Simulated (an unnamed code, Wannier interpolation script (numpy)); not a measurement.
**NbC: cost and accuracy of the Hall conductivities**

Aim: repeat the whole chain for NbC with tighter settings, and see what each step buys.

Main program and level: unnamed code; PBE, plane waves, spinors with spin–orbit coupling; Wannier interpolation.

### 1. Starting point

Symmetry: Fm-3m, No. 225, cubic system. Conventional cell: a = 4.469 Å, b = 4.469 Å, c = 4.469 Å, α = 90.00°, β = 90.00°, γ = 90.00°. Nearest to Nb lie 6 C at 2.23 Å. Nearest to C lie 6 Nb at 2.23 Å. Farther neighbours are not listed.

As a file:

```cif
data_structure
_symmetry_space_group_name_H-M 'Fm-3m'
_symmetry_Int_Tables_number 225
_cell_length_a 4.4691
_cell_length_b 4.4691
_cell_length_c 4.4691
_cell_angle_alpha 90.000
_cell_angle_beta 90.000
_cell_angle_gamma 90.000
_cell_volume 89.26
loop_
_atom_site_label
_atom_site_type_symbol
_atom_site_symmetry_multiplicity
_atom_site_Wyckoff_symbol
_atom_site_fract_x
_atom_site_fract_y
_atom_site_fract_z
_atom_site_occupancy
Nb1 Nb 4 a 0.00000 0.00000 0.00000 1
C1 C 4 b 0.50000 0.00000 0.00000 1
```

The cell is taken from the Crystallography Open Database. 

### 2. Self-consistent run, the unnamed code

Without spin–orbit coupling the spin Hall conductivity of a non-magnetic crystal vanishes, so the run uses two-component states. It also sets the energy scale for the windows of the Wannier step. A path through the zone is solved too, as a test for the model.

input.yaml reads:

```yaml
crystal:
  lattice:
    - [0.0, 2.23455, 2.23455]
    - [2.23455, 0.0, 2.23455]
    - [2.23455, 2.23455, 0.0]
  atoms:
    - { symbol: Nb, position: [0.0, 0.0, 0.0] }
    - { symbol: C, position: [0.5, 0.5, 0.5] }
kpoints:
  mp_grid: { grid: [7, 7, 7] }
  band_path:
    path:
      - [0.0, 0.0, 0.0]
      - [0.5, 0.0, 0.5]
      - [0.625, 0.25, 0.625]
      - [0.375, 0.375, 0.75]
      - [0.0, 0.0, 0.0]
      - [0.5, 0.5, 0.5]
    npoints: 15
scf:
  occupations: { method: fermi_dirac, width: 0.05 }
  n_extra_bands: 19
  max_iter: 120
hamiltonian:
  xc: pbe
magnetization:
  noncollinear: true
  spin_orbit: true
output:
  write_bands: true
  eigenvalues: true
checkpoint:
  write: ck
```

Launch:

```bash
$ dft run input.yaml --threads 4 --pin off --max-ram 9216MiB --backend cpu --events-out ev --progress --plain --runs-dir out
```

Numbers of over 12 decimals in the logs are rounded to 6 here.

The log of the run:

```text
scf.n_extra_bands = 19 over 17 filled bands (N_el = 17.0): the run solves 36 bands
Engine: dft, x86_64-unknown-linux-gnu
Pseudopotentials: kind: paw_fr
Pseudopotential: Nb, paw_fr, valence charge 13, recommended cutoff 420 eV (normal), Nb.paw#standard-fr
Pseudopotential: C, paw_fr, valence charge 4, recommended cutoff 420 eV (normal), C.paw#standard-fr
Functional definition: PBE
[...]
k-point 0: bands = [... 13 lower, 17.4501, 17.5485, 17.5485, 18.5469, 18.5469, 18.6183, 18.6183, 18.6183, ... 15 higher]
  k-point 1: bands = [... 13 lower, 16.2669, 16.3048, 16.3048, 18.1636, 18.1636, 18.1796, 18.1796, 19.3320, ... 15 higher]
  k-point 2: bands = [... 13 lower, 14.6293, 14.6610, 14.6610, 19.3727, 19.3727, 19.3815, 19.3815, 20.2435, ... 15 higher]
  k-point 19: bands = [... 13 lower, 14.4614, 14.7338, 14.7338, 19.6597, 19.6597, 20.7183, 20.7183, 22.1232, ... 15 higher]
[key lines of the parts left out:]
SCF converged after 7 iterations
Magnetization: |M| = 0.0000 μB,  M = (+0.0000, +0.0000, +0.0000) μB
Free energy (F): -4805.314208 eV
Fermi energy:    18.902468 eV
```

Elapsed: 1.9 s, on 4 threads of AMD EPYC 7R13 (Zen 3), shared host; peak memory 0.42 GiB; 6.6 s of CPU time.

Numbers from this step:

```
Fermi energy : 18.90 eV
```

The run, held to time reversal, converged; its Fermi energy lies at 18.90 eV on this program's zero.

### 3. Overlaps and projections

The dense sums are done on a tight-binding model made from this coarse mesh. The frozen window covers the Fermi energy, where the model has to be best; the outer window reaches high to give the trial orbitals states to project on.

Trial orbitals: Nb 5s, Nb 5p, Nb 4d, C 2s and C 2p (26 spinor functions). The windows are counted from the Fermi energy of the run before: outer to 48.0 eV above it, frozen to 2.0 eV.

input.yaml, the sections that differ from step 2:

```yaml
kpoints:
  mp_grid: { grid: [7, 7, 7] }
checkpoint:
  read: ck
output:
  wannier:
    kmesh: [4, 4, 4]
    projections:
      - { species: Nb, l: s, shell: 5 }
      - { species: Nb, l: p, shell: 5 }
      - { species: Nb, l: d, shell: 4 }
      - { species: C, l: s, shell: 2 }
      - { species: C, l: p, shell: 2 }
    seedname: w
    disentanglement: { window: [5.23, 66.9], frozen_window: [5.23, 20.9] }
# crystal, scf, hamiltonian, magnetization: as in step 2
```

The log of the run:

```text
Nb: the file doesn't list 5p, so it is added from the neutral free atom; the dataset's partial waves leave at most 1.7e-3 of an orbital's norm unspanned inside its sphere
[...]
Crystal: 2 atoms, lattice volume = 22.315 Å³
Basis set: ecut = 420 eV, 411 PW (Γ)
Bands: 36, of which v1, the nominal top of the filled ones, is band 17 counted from 1 (16 counted from 0)
[...]
k-point 0: bands = [... 13 lower, 17.4501, 17.5485, 17.5485, 18.5469, 18.5469, 18.6183, 18.6183, 18.6183, ... 15 higher]
  k-point 1: bands = [... 13 lower, 16.2669, 16.3048, 16.3048, 18.1636, 18.1636, 18.1797, 18.1797, 19.3320, ... 15 higher]
  k-point 2: bands = [... 13 lower, 14.6293, 14.6610, 14.6610, 19.3728, 19.3728, 19.3815, 19.3815, 20.2435, ... 15 higher]
  k-point 19: bands = [... 13 lower, 14.4614, 14.7338, 14.7338, 19.6597, 19.6597, 20.7183, 20.7183, 22.1232, ... 15 higher]
[key lines of the parts left out:]
SCF converged after 2 iterations
Magnetization: |M| = 0.0000 μB,  M = (+0.0000, +0.0000, +0.0000) μB
Free energy (F): -4805.314208 eV
Fermi energy:    18.902481 eV
```

The job ended after 4.8 s (4 threads; peak memory 0.53 GiB; 13 s of CPU time).

The run warns that some states missed the solver's threshold; the test on the path below shows whether that reached the model.

The run wrote the overlaps, projections and energies for the next step.

### 4. Interpolation on dense meshes

Now the model is summed over the zone. Several meshes show the convergence; the finer ones use the symmetry of the state to skip equivalent points.

A script picks the subspace from the projections, lowers the spread by a short descent, and takes spin and orbital operators from the orthonormalised projections. Pairs of states closer than 0.02 eV are damped in the spin and orbital sums (the key broadening serves the optics alone). Meshes are rounded to multiples of the Wannier mesh, and the results are averaged over the point group, which imposes its zeros and equalities. The tops of the windows are set anew from the energies on the Wannier mesh. The key l_leaves_out drops the listed p shells from the orbital operator. 

berry.in reads:

```
seed = w
model = projections
fermi_energy = 18.90247
temperature = 300
threads = 4
electrons = 9
meshes = 32 32 32  64 64 64  96 96 96
reduce_mesh = true
outer_window = 5.23 64.86
frozen_window = 5.23 20.90
subspace_iterations = 15
spread_steps = 150
start = atomic
l_leaves_out = 2  # p shells of the metals
broadening = 0.1
bands_file = bands.tsv
path = 0 0 0  0.5 0 0.5  0.625 0.25 0.625  0.375 0.375 0.75  0 0 0  0.5 0.5 0.5
check_window = 1.5
```

Launch:

```bash
$ python berry.py berry.in
```

The log of the run:

```text
Wannier interpolation of Berry-phase quantities

 bands 70, functions 26, k-points 64 (4 4 4), neighbours 8
 states in the outer window: 56 to 60; frozen: 8 to 18
 subspace: Omega_I = 18.0264 A^2 after 15 iterations; least singular value of the projections 4.60e-02; spread descent 16 steps; share on the trial orbitals 0.9831
 total spread 29.5798 A^2
   n      centre (A)                     spread (A^2)
   1    0.0000    0.0000    0.0000     1.6958
   2    0.0000    0.0000    0.0000     1.6958
   3    0.0000    0.0000    0.0000     1.7630
   4    0.0000    0.0000    0.0000     1.7630
   5    0.0000    0.0000    0.0000     1.7630
   6    0.0000    0.0000    0.0000     1.7630
[...]
sums are averaged over 96 operations of the point group (48 with time reversal)
 Fermi level of the model for 9 electrons at 300 K: 18.8081 eV (-94 meV from the typed one)

 bands on the path within 1.5 eV of the Fermi level: miss against the run's own, r.m.s. 54.3 meV, largest 262 meV (572 levels)
 model ready after 4 s

 anomalous Hall conductivity at the Fermi level (S/cm)
   mesh            T = 0: yz          zx          xy    |  T: yz          zx          xy       seconds   points summed
   32   32   32          0.0         0.0         0.0  |         0.0         0.0         0.0       8.8     32768
   64   64   64          0.0         0.0         0.0  |         0.0         0.0         0.0       2.7      9280
   96   96   96          0.0         0.0         0.0  |         0.0         0.0         0.0       7.3     26432
 mesh 32 32 32: spin Hall z:xy x:yz y:zx    -100.1    -100.1    -100.1; orbital    2327.8    2327.8    2327.8; Nernst   0.000   0.000   0.000
 mesh 64 64 64: spin Hall z:xy x:yz y:zx    -102.7    -102.7    -102.7; orbital    2328.9    2328.9    2328.9; Nernst   0.000   0.000   0.000
 mesh 96 96 96: spin Hall z:xy x:yz y:zx    -105.9    -105.9    -105.9; orbital    2328.5    2328.5    2328.5; Nernst   0.000   0.000   0.000
 largest part removed by the averaging on the shifted mesh 32 32 32 (noise of model and mesh): ahc 0, shc 13, ohc 44

 at the Fermi level, T = 300 K: states below 9.000, density of states 0.687 /eV a cell
[...]
plasma energies xx yy zz (eV):    7.609    7.609    7.609
[...]
spin Hall conductivity ((hbar/e) S/cm); rows current, columns field
   x         0.0        0.0        0.0
             0.0        0.0     -105.9
             0.0      105.9        0.0
   y         0.0        0.0      105.9
             0.0        0.0        0.0
          -105.9        0.0        0.0
   z         0.0     -105.9        0.0
           105.9        0.0        0.0
             0.0        0.0        0.0
 orbital (atom-centred) Hall conductivity ((hbar/e) S/cm); rows current, columns field
   x         0.0        0.0        0.0
             0.0        0.0     2328.5
             0.0    -2328.5        0.0
   y         0.0        0.0    -2328.5
             0.0        0.0        0.0
          2328.5        0.0        0.0
   z         0.0     2328.5        0.0
         -2328.5        0.0        0.0
             0.0        0.0        0.0
[...]
done after 23 s
```

Elapsed: 23 s, on 4 threads; peak memory 0.24 GiB.

The model misses the run's bands near the Fermi energy by more than 50 meV r.m.s. or 400 meV, so its sums are not taken as properties.

Numbers from this step:

```
least singular value of the projections            : 0.04604
miss along the path near the Fermi energy, r.m.s.  : 0.05428 eV
miss along the path near the Fermi energy, largest : 0.2615 eV
```

### 5. The state with spin–orbit coupling, the unnamed code

The chain is run anew with the self-consistent mesh, the Wannier mesh and the top of the frozen window raised together, so their effects aren't told apart.

input.yaml, the sections that differ from step 3:

```yaml
kpoints:
  mp_grid: { grid: [8, 8, 8] }
  band_path:
    path:
      - [0.0, 0.0, 0.0]
      - [0.5, 0.0, 0.5]
      - [0.625, 0.25, 0.625]
      - [0.375, 0.375, 0.75]
      - [0.0, 0.0, 0.0]
      - [0.5, 0.5, 0.5]
    npoints: 15
output:
  write_bands: true
  eigenvalues: true
checkpoint:
  write: ck
# crystal, scf, hamiltonian, magnetization: as in step 3
```

Launch:

```bash
$ dft run input.yaml --threads 4 --pin off --max-ram 9216MiB --backend cpu --events-out ev --progress --plain --runs-dir out
```

The log of the run:

```text
[...]
Crystal: 2 atoms, lattice volume = 22.315 Å³
Basis set: ecut = 420 eV, 411 PW (Γ)
Bands: 36, of which v1, the nominal top of the filled ones, is band 17 counted from 1 (16 counted from 0)
Symmetry: 48 space group operations + 48 with time reversal
[...]
k-points: 29 of 512
Projection manifold: j_resolved (fully-relativistic pseudo-atomic orbitals)
[...]
k-point 0: bands = [... 13 lower, 17.4578, 17.5561, 17.5561, 18.5299, 18.5299, 18.6013, 18.6013, 18.6013, ... 15 higher]
  k-point 1: bands = [... 13 lower, 16.5078, 16.5492, 16.5492, 18.0739, 18.0739, 18.0934, 18.0934, 19.2263, ... 15 higher]
  k-point 2: bands = [... 13 lower, 14.9668, 14.9981, 14.9981, 19.0262, 19.0262, 19.0354, 19.0354, 19.9668, ... 15 higher]
  k-point 28: bands = [... 13 lower, 14.3449, 14.4976, 14.4976, 20.3372, 20.3372, 20.3409, 20.3409, 22.0441, ... 15 higher]
[key lines of the parts left out:]
SCF converged after 7 iterations
Magnetization: |M| = 0.0000 μB,  M = (+0.0000, +0.0000, +0.0000) μB
Free energy (F): -4805.309871 eV
Fermi energy:    18.935539 eV
```

Elapsed: 2.1 s, on 4 threads; peak memory 0.44 GiB; 7.2 s of CPU time.

This step gave:

* Fermi energy: 18.94 eV

The run, held to time reversal, converged; its Fermi energy lies at 18.94 eV on this program's zero.

Against the run before, the free energy moves by 2.2 meV an atom.

### 6. Overlaps and projections

The Wannier step is made anew for this run.

Trial orbitals: Nb 5s, Nb 5p, Nb 4d, C 2s and C 2p (26 spinor functions). The windows are counted from the Fermi energy of the run before: outer to 48.0 eV above it, frozen to 3.0 eV.

input.yaml, the sections that differ from step 5:

```yaml
kpoints:
  mp_grid: { grid: [8, 8, 8] }
checkpoint:
  read: ck
output:
  wannier:
    kmesh: [5, 5, 5]
    projections:
      - { species: Nb, l: s, shell: 5 }
      - { species: Nb, l: p, shell: 5 }
      - { species: Nb, l: d, shell: 4 }
      - { species: C, l: s, shell: 2 }
      - { species: C, l: p, shell: 2 }
    seedname: w
    disentanglement: { window: [5.22, 66.94], frozen_window: [5.22, 21.94] }
# crystal, scf, hamiltonian, magnetization: as in step 5
```

The log of the run:

```text
[...]
Crystal: 2 atoms, lattice volume = 22.315 Å³
Basis set: ecut = 420 eV, 411 PW (Γ)
Bands: 36, of which v1, the nominal top of the filled ones, is band 17 counted from 1 (16 counted from 0)
Symmetry: 48 space group operations + 48 with time reversal
[...]
k-points: 29 of 512
Projection manifold: j_resolved (fully-relativistic pseudo-atomic orbitals)
[...]
k-point 0: bands = [... 13 lower, 17.4579, 17.5562, 17.5562, 18.5298, 18.5298, 18.6012, 18.6012, 18.6012, ... 15 higher]
  k-point 1: bands = [... 13 lower, 16.5078, 16.5492, 16.5492, 18.0739, 18.0739, 18.0934, 18.0934, 19.2263, ... 15 higher]
  k-point 2: bands = [... 13 lower, 14.9668, 14.9981, 14.9981, 19.0262, 19.0262, 19.0354, 19.0354, 19.9668, ... 15 higher]
  k-point 28: bands = [... 13 lower, 14.3449, 14.4976, 14.4976, 20.3372, 20.3372, 20.3409, 20.3409, 22.0442, ... 15 higher]
[key lines of the parts left out:]
SCF converged after 2 iterations
Magnetization: |M| = 0.0000 μB,  M = (+0.0000, +0.0000, +0.0000) μB
Free energy (F): -4805.309871 eV
Fermi energy:    18.935566 eV
```

The job ended after 6.9 s (4 threads; peak memory 0.69 GiB).

The run wrote the overlaps, projections and energies for the next step.

### 7. Interpolation on dense meshes

The script again builds its own model from the overlaps and sums it.

berry.in reads:

```
seed = w
model = projections
fermi_energy = 18.93554
temperature = 300
threads = 4
electrons = 9
meshes = 30 30 30  65 65 65  95 95 95
reduce_mesh = true
outer_window = 5.22 66.63
frozen_window = 5.22 21.94
subspace_iterations = 15
spread_steps = 150
start = atomic
l_leaves_out = 2  # p shells of the metals
broadening = 0.1
bands_file = bands.tsv
path = 0 0 0  0.5 0 0.5  0.625 0.25 0.625  0.375 0.375 0.75  0 0 0  0.5 0.5 0.5
check_window = 1.5
```

Launch:

```bash
$ python berry.py berry.in
```

The log of the run:

```text
Wannier interpolation of Berry-phase quantities

 bands 72, functions 26, k-points 125 (5 5 5), neighbours 8
 states in the outer window: 56 to 62; frozen: 12 to 18
 subspace: Omega_I = 18.9452 A^2 after 15 iterations; least singular value of the projections 4.64e-02; spread descent 19 steps; share on the trial orbitals 0.9858
 total spread 31.1160 A^2
   n      centre (A)                     spread (A^2)
   1    0.0000    0.0000    0.0000     1.8180
   2    0.0000    0.0000    0.0000     1.8180
   3    0.0000    0.0000    0.0000     1.8917
   4    0.0000    0.0000    0.0000     1.8917
   5    0.0000    0.0000    0.0000     1.8917
   6    0.0000    0.0000    0.0000     1.8917
[...]
sums are averaged over 96 operations of the point group (48 with time reversal)
 Fermi level of the model for 9 electrons at 300 K: 18.8124 eV (-123 meV from the typed one)

 bands on the path within 1.5 eV of the Fermi level: miss against the run's own, r.m.s. 21.3 meV, largest 101 meV (578 levels)
 model ready after 7 s

 anomalous Hall conductivity at the Fermi level (S/cm)
   mesh            T = 0: yz          zx          xy    |  T: yz          zx          xy       seconds   points summed
   30   30   30          0.0         0.0         0.0  |         0.0         0.0         0.0       8.8     27000
   65   65   65          0.0         0.0         0.0  |         0.0         0.0         0.0       4.1     10500
   95   95   95          0.0         0.0         0.0  |         0.0         0.0         0.0       8.7     27500
 mesh 30 30 30: spin Hall z:xy x:yz y:zx    -103.1    -103.1    -103.1; orbital    2293.0    2293.0    2293.0; Nernst   0.000   0.000   0.000
 mesh 65 65 65: spin Hall z:xy x:yz y:zx    -109.9    -109.9    -109.9; orbital    2290.6    2290.6    2290.6; Nernst   0.000   0.000   0.000
 mesh 95 95 95: spin Hall z:xy x:yz y:zx    -105.6    -105.6    -105.6; orbital    2289.8    2289.8    2289.8; Nernst   0.000   0.000   0.000
 largest part removed by the averaging on the shifted mesh 30 30 30 (noise of model and mesh): ahc 0, shc 13, ohc 48

 at the Fermi level, T = 300 K: states below 9.000, density of states 0.735 /eV a cell
[...]
plasma energies xx yy zz (eV):    7.492    7.492    7.492
[...]
spin Hall conductivity ((hbar/e) S/cm); rows current, columns field
   x         0.0        0.0        0.0
             0.0        0.0     -105.6
             0.0      105.6        0.0
   y         0.0        0.0      105.6
             0.0        0.0        0.0
          -105.6        0.0        0.0
   z         0.0     -105.6        0.0
           105.6        0.0        0.0
             0.0        0.0        0.0
 orbital (atom-centred) Hall conductivity ((hbar/e) S/cm); rows current, columns field
   x         0.0        0.0        0.0
             0.0        0.0     2289.8
             0.0    -2289.8        0.0
   y         0.0        0.0    -2289.8
             0.0        0.0        0.0
          2289.8        0.0        0.0
   z         0.0     2289.8        0.0
         -2289.8        0.0        0.0
             0.0        0.0        0.0
[...]
done after 29 s
```

The job ended after 30 s (4 threads; peak memory 0.44 GiB; 96 s of CPU time).

Counting electrons on the dense mesh moves the Fermi energy by -123 meV from the typed one; the mesh and smearing of the self-consistent run and the miss of the model all enter. All sums of the script use the moved value.

The model follows the run's bands within 1.5 eV of the Fermi energy to 21 meV r.m.s. and 101 meV at worst, inside the 50 and 400 meV that were set as limits.

On the meshes from coarse to fine the spin Hall component z:xy at 300 K reads -103, -110 and -106 (hbar/e) S/cm. The last step changes it by about 4 %.

### 8. SCF on spinors, the unnamed code

The chain is run anew with the self-consistent mesh, the Wannier mesh and the top of the frozen window raised together, so their effects aren't told apart.

input.yaml, the sections that differ from step 6:

```yaml
kpoints:
  mp_grid: { grid: [10, 10, 10] }
  band_path:
    path:
      - [0.0, 0.0, 0.0]
      - [0.5, 0.0, 0.5]
      - [0.625, 0.25, 0.625]
      - [0.375, 0.375, 0.75]
      - [0.0, 0.0, 0.0]
      - [0.5, 0.5, 0.5]
    npoints: 15
output:
  write_bands: true
  eigenvalues: true
checkpoint:
  write: ck
# crystal, scf, hamiltonian, magnetization: as in step 6
```

Launch:

```bash
$ dft run input.yaml --threads 4 --pin off --max-ram 9216MiB --backend cpu --events-out ev --progress --plain --runs-dir out
```

The log of the run:

```text
[...]
Crystal: 2 atoms, lattice volume = 22.315 Å³
Basis set: ecut = 420 eV, 411 PW (Γ)
Bands: 36, of which v1, the nominal top of the filled ones, is band 17 counted from 1 (16 counted from 0)
Symmetry: 48 space group operations + 48 with time reversal
[...]
k-points: 47 of 1000
Projection manifold: j_resolved (fully-relativistic pseudo-atomic orbitals)
[...]
k-point 0: bands = [... 13 lower, 17.4574, 17.5557, 17.5557, 18.5316, 18.5316, 18.6031, 18.6031, 18.6031, ... 15 higher]
  k-point 1: bands = [... 13 lower, 16.8508, 16.9023, 16.9023, 17.9742, 17.9742, 18.0032, 18.0032, 19.0818, ... 15 higher]
  k-point 2: bands = [... 13 lower, 15.5263, 15.5584, 15.5584, 18.5772, 18.5772, 18.5877, 18.5877, 19.6470, ... 15 higher]
  k-point 46: bands = [... 13 lower, 14.4105, 14.5625, 14.5625, 19.5655, 19.5655, 21.0264, 21.0264, 22.0433, ... 15 higher]
[key lines of the parts left out:]
SCF converged after 7 iterations
Magnetization: |M| = 0.0000 μB,  M = (+0.0000, +0.0000, +0.0000) μB
Free energy (F): -4805.325902 eV
Fermi energy:    18.737762 eV
```

Elapsed: 2.6 s, on 4 threads; peak memory 0.47 GiB; 9.4 s of CPU time.

This step gave:

| Item | Value |
| --- | --- |
| Fermi energy | 18.74 eV |

The run, held to time reversal, converged; its Fermi energy lies at 18.74 eV on this program's zero.

Against the run before, the free energy moves by -8.0 meV an atom.

(Part 1 of 2 ends here.)

[Logs and program files are shortened in this print: banners, set-up blocks, solver, clock and traceback lines can be left out without a mark of their own.]

[Logs are printed without paths, hosts, clocks, repeated set-up lines and the standing remarks that a program may print on its own settings, such as how far it seeks lower states.]

[Hosts, paths, dates, database ids (printed as entryN), source tags and the programs' standing remarks are cut or masked in the printed files.]

[Where a cell is said to come from a database of computed structures, the database is the Materials Project.]

[Lattice constants of own cells that a recipe calls measured were typed without a cited source.]
